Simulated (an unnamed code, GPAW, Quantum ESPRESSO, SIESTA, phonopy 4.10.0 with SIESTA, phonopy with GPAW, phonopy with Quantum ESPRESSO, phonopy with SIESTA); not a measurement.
# SiO2 (P4_2/mnm): modes at Γ in several programs, part 2 of 2

Aim: the zone-centre modes of SiO2 (P4_2/mnm) from the forces on displaced atoms, in more than one program.

Quantum ESPRESSO 7.5; DFT LDA, plane waves, GBRV ultrasoft pseudopotentials (first level; the others are named where they enter).

So far, highest optical zone-centre mode (no LO-TO term) (cm⁻¹): step 5 (from forces to phonons, Quantum ESPRESSO LDA (own cell)) 947; step 8 (from forces to phonons, GPAW LDA) 960.

### 11. Displaced cells, SIESTA LDA SZP

Contents of forces.py:

```python
import os
import numpy as np
from ase.io import read, write
from ase.units import Rydberg
from ase.calculators.siesta import Siesta
from ase.calculators.siesta.parameters import Species
from glob import glob

def calculator(label):
    return Siesta(label='siesta', directory=label, command='mpirun -n 4 siesta < PREFIX.fdf > PREFIX.out', xc='PW92', basis_set='SZP',
                  energy_shift=0.01 * Rydberg, mesh_cutoff=800 * Rydberg, spin='non-polarized', pseudo_path=os.path.abspath('pseudo'), symlink_pseudos=True,
                  species=[Species(symbol=e, basis_set='SZP', pseudopotential=e + '.psml') for e in ['Si', 'O']],
                  fdf_arguments={'kgrid.MonkhorstPack': ['6 0 0 0.0', '0 6 0 0.0', '0 0 8 0.0'], 'SCF.DM.Tolerance': 1e-6, 'MaxSCFIterations': 200, 'SCF.MustConverge': True,
                                 'ElectronicTemperature': '0.01 eV', 'SCF.Mixer.Weight': 0.2, 'SCF.Mixer.History': 8, 'Diag.ParallelOverK': True,
                                 'Grid.CellSampling': ['0.5 0.5 0.0', '0.5 0.0 0.5', '0.0 0.5 0.5']})

forces = []
for name in sorted(glob('POSCAR-*')):
    atoms = read(name, format='vasp')
    atoms.calc = calculator(name.replace('POSCAR', 'disp'))
    forces.append(atoms.get_forces())
    print(name, 'energy', round(atoms.get_potential_energy(), 6), 'eV  largest force', round(float(abs(forces[-1]).max()), 5), 'eV/A', flush=True)
np.save('forces.npy', np.array(forces))
```

Contents of POSCAR:

```
Si O 
 1.0000000000000000
     4.1580826000000002    0.0000000000000000    0.0000000000000000
     0.0000000000000000    4.1580826000000002    0.0000000000000000
     0.0000000000000000    0.0000000000000000    2.6628378000000001
 Si  O  
   2   4
Direct
  0.5000000000000000  0.5000000000000000  0.5000000000000000
  0.0000000000000000  0.0000000000000000  0.0000000000000000
  0.6948974999999999  0.6948974999999999  0.0000000000000000
  0.1948975000000000  0.8051025000000001  0.5000000000000000
  0.3051025000000000  0.3051025000000000  0.0000000000000000
  0.8051025000000001  0.1948975000000000  0.5000000000000000
```

Contents of displace.py:

```python
import phonopy
from phonopy.interface.calculator import read_crystal_structure, write_supercells_with_displacements

cell, info = read_crystal_structure('POSCAR', interface_mode='vasp')
ph = phonopy.Phonopy(cell, supercell_matrix=[1, 1, 1], primitive_matrix='P')
ph.generate_displacements(distance=0.02)
write_supercells_with_displacements('vasp', ph.supercell, ph.supercells_with_displacements)
ph.save('phonopy_disp.yaml')
print(len(ph.supercells_with_displacements), 'displaced supercells of', len(ph.supercell), 'atoms')
```

On the command line:

```console
$ python displace.py
$ python forces.py
```

Numbers from this step:

```yaml
net_force_left_over_by_displaced_cell: 7.00e-5, 4.00e-4, 5.30e-4 eV/Å
```

The largest force components lie between 0.41 and 0.65 eV/Å.

### 12. From forces to phonons, SIESTA LDA SZP

Contents of phonons.py:

```python
import numpy as np
import phonopy

ph = phonopy.load('phonopy_disp.yaml', produce_fc=False, is_nac=False)
f = np.load('forces.npy')
ph.forces = f - f.mean(axis=1, keepdims=True)
ph.produce_force_constants()
ph.symmetrize_force_constants()
ph.run_qpoints([[0, 0, 0]])
print('THz', np.round(ph.qpoints.frequencies[0], 3))
ph.set_irreps([0, 0, 0], degeneracy_tolerance=0.05)
ph.show_irreps()
```

On the command line:

```console
$ python phonons.py
```

Numbers from this step:

| Property | Result |
| --- | --- |
| highest optical zone-centre mode (no LO-TO term) | 981.0 cm⁻¹ |
| lowest optical zone-centre mode | 178.8 cm⁻¹ |

No LO-TO term; unit eigenvectors of the mass-weighted matrix. The modes at Γ (shares of kinetic energy by element, %):

```csv
mode,frequency (cm⁻¹),Si %,O %
1,0.0,47,53
2,0.0,47,53
3,0.0,47,53
4,178.8,0,100
5,384.7,74,26
6,460.9,33,67
7,460.9,33,67
8,562.2,0,100
9,628.7,0,100
10,628.7,0,100
11,658.1,78,22
12,658.1,78,22
13,735.1,53,47
14,815.0,0,100
15,832.5,26,74
16,888.3,43,57
17,888.3,43,57
18,981.0,0,100
```

The highest optical mode goes from 947 cm⁻¹ in the first level to 981 cm⁻¹ in the same cell.

### 13. The two compared: Quantum ESPRESSO LDA GBRV ultrasoft 45 (own cell) and SIESTA LDA SZP

Modes are paired by rank here, not by symmetry.

Worked out from the results:

* root-mean-square difference: 52.47 cm⁻¹
* largest difference: 77.9 cm⁻¹

The 12 of 15 modes that differ most. Frequencies side by side:

```csv
q (reciprocal lattice),mode,Quantum ESPRESSO LDA GBRV ultrasoft 45 (own cell) (cm⁻¹),SIESTA LDA SZP (cm⁻¹)
0 0 0,4,217.5,178.8
0 0 0,8,583.4,562.2
0 0 0,9,583.4,628.7
0 0 0,10,584.9,628.7
0 0 0,11,584.9,658.1
0 0 0,12,589.6,658.1
0 0 0,13,657.2,735.1
0 0 0,14,753.2,815
0 0 0,15,757.4,832.5
0 0 0,16,822.5,888.3
0 0 0,17,822.5,888.3
0 0 0,18,946.8,981
```

The largest difference on the solved modes is 77.9 cm⁻¹, 8.2 % of the first level's highest frequency, between 657 and 735 cm⁻¹ as paired by rank.

### 14. The ladder

Results are set side by side.

Optical modes at the zone centre, no LO-TO term. Levels:

```csv
level,volume (Å³/atom),highest (cm⁻¹),median (cm⁻¹),lowest optical (cm⁻¹),imaginary modes
Quantum ESPRESSO LDA GBRV ultrasoft 45 (own cell),7.673,946.8,584.9,217.5,0
GPAW LDA 650,7.673,959.7,602.5,209.6,0
SIESTA LDA SZP,7.673,981,658.1,178.8,0
```

The highest mode spans 946.8 to 981.0 cm⁻¹ over the rows.

### 15. Outcome

```
space group after relaxation                                                       : P4_2/mnm
highest and lowest optical mode, Quantum ESPRESSO LDA GBRV ultrasoft 45 (own cell) : 947 and 218 cm⁻¹
highest and lowest optical mode, GPAW LDA 650                                      : 960 and 210 cm⁻¹
highest and lowest optical mode, SIESTA LDA SZP                                    : 981 and 179 cm⁻¹
highest optical zone-centre mode (no LO-TO term) (first level)                     : 946.8 cm⁻¹
```

With Quantum ESPRESSO LDA the optical modes of SiO2 at the zone centre run from 218 to 947 cm⁻¹, so it is stable at Γ. Without the LO-TO term the highest polar mode is the transverse one. In the first level's cell, GPAW LDA 650 misses Quantum ESPRESSO LDA GBRV ultrasoft 45 by 1.2 %, and SIESTA LDA SZP, the farthest, misses it by 5.5 % of its highest frequency (root mean square). GPAW LDA 650 and SIESTA LDA SZP stand 4.3 % apart by the same measure. Where modes are paired by rank, a crossing of modes can hide larger changes than these shares show. No row of the table has an imaginary mode at the zone centre; other wavevectors were not solved. No LO-TO term was added to the displaced-cell results, so polar modes near Γ lack their splitting. These are harmonic frequencies at zero temperature: anharmonic shifts and linewidths and thermal expansion are left out. The unnamed code's run uses PAW files made for PBE under another functional. The structure comes from a database and need not be the phase that is stable at ambient conditions.

[Host names and launcher messages were left out of these logs when they were recorded.]

[Logs are printed without paths, hosts, clocks, repeated set-up lines and the standing remarks that a program may print on its own settings, such as how far it seeks lower states.]

[Hosts, paths, dates, database ids (printed as entryN), source tags and the programs' standing remarks are cut or masked in the printed files.]
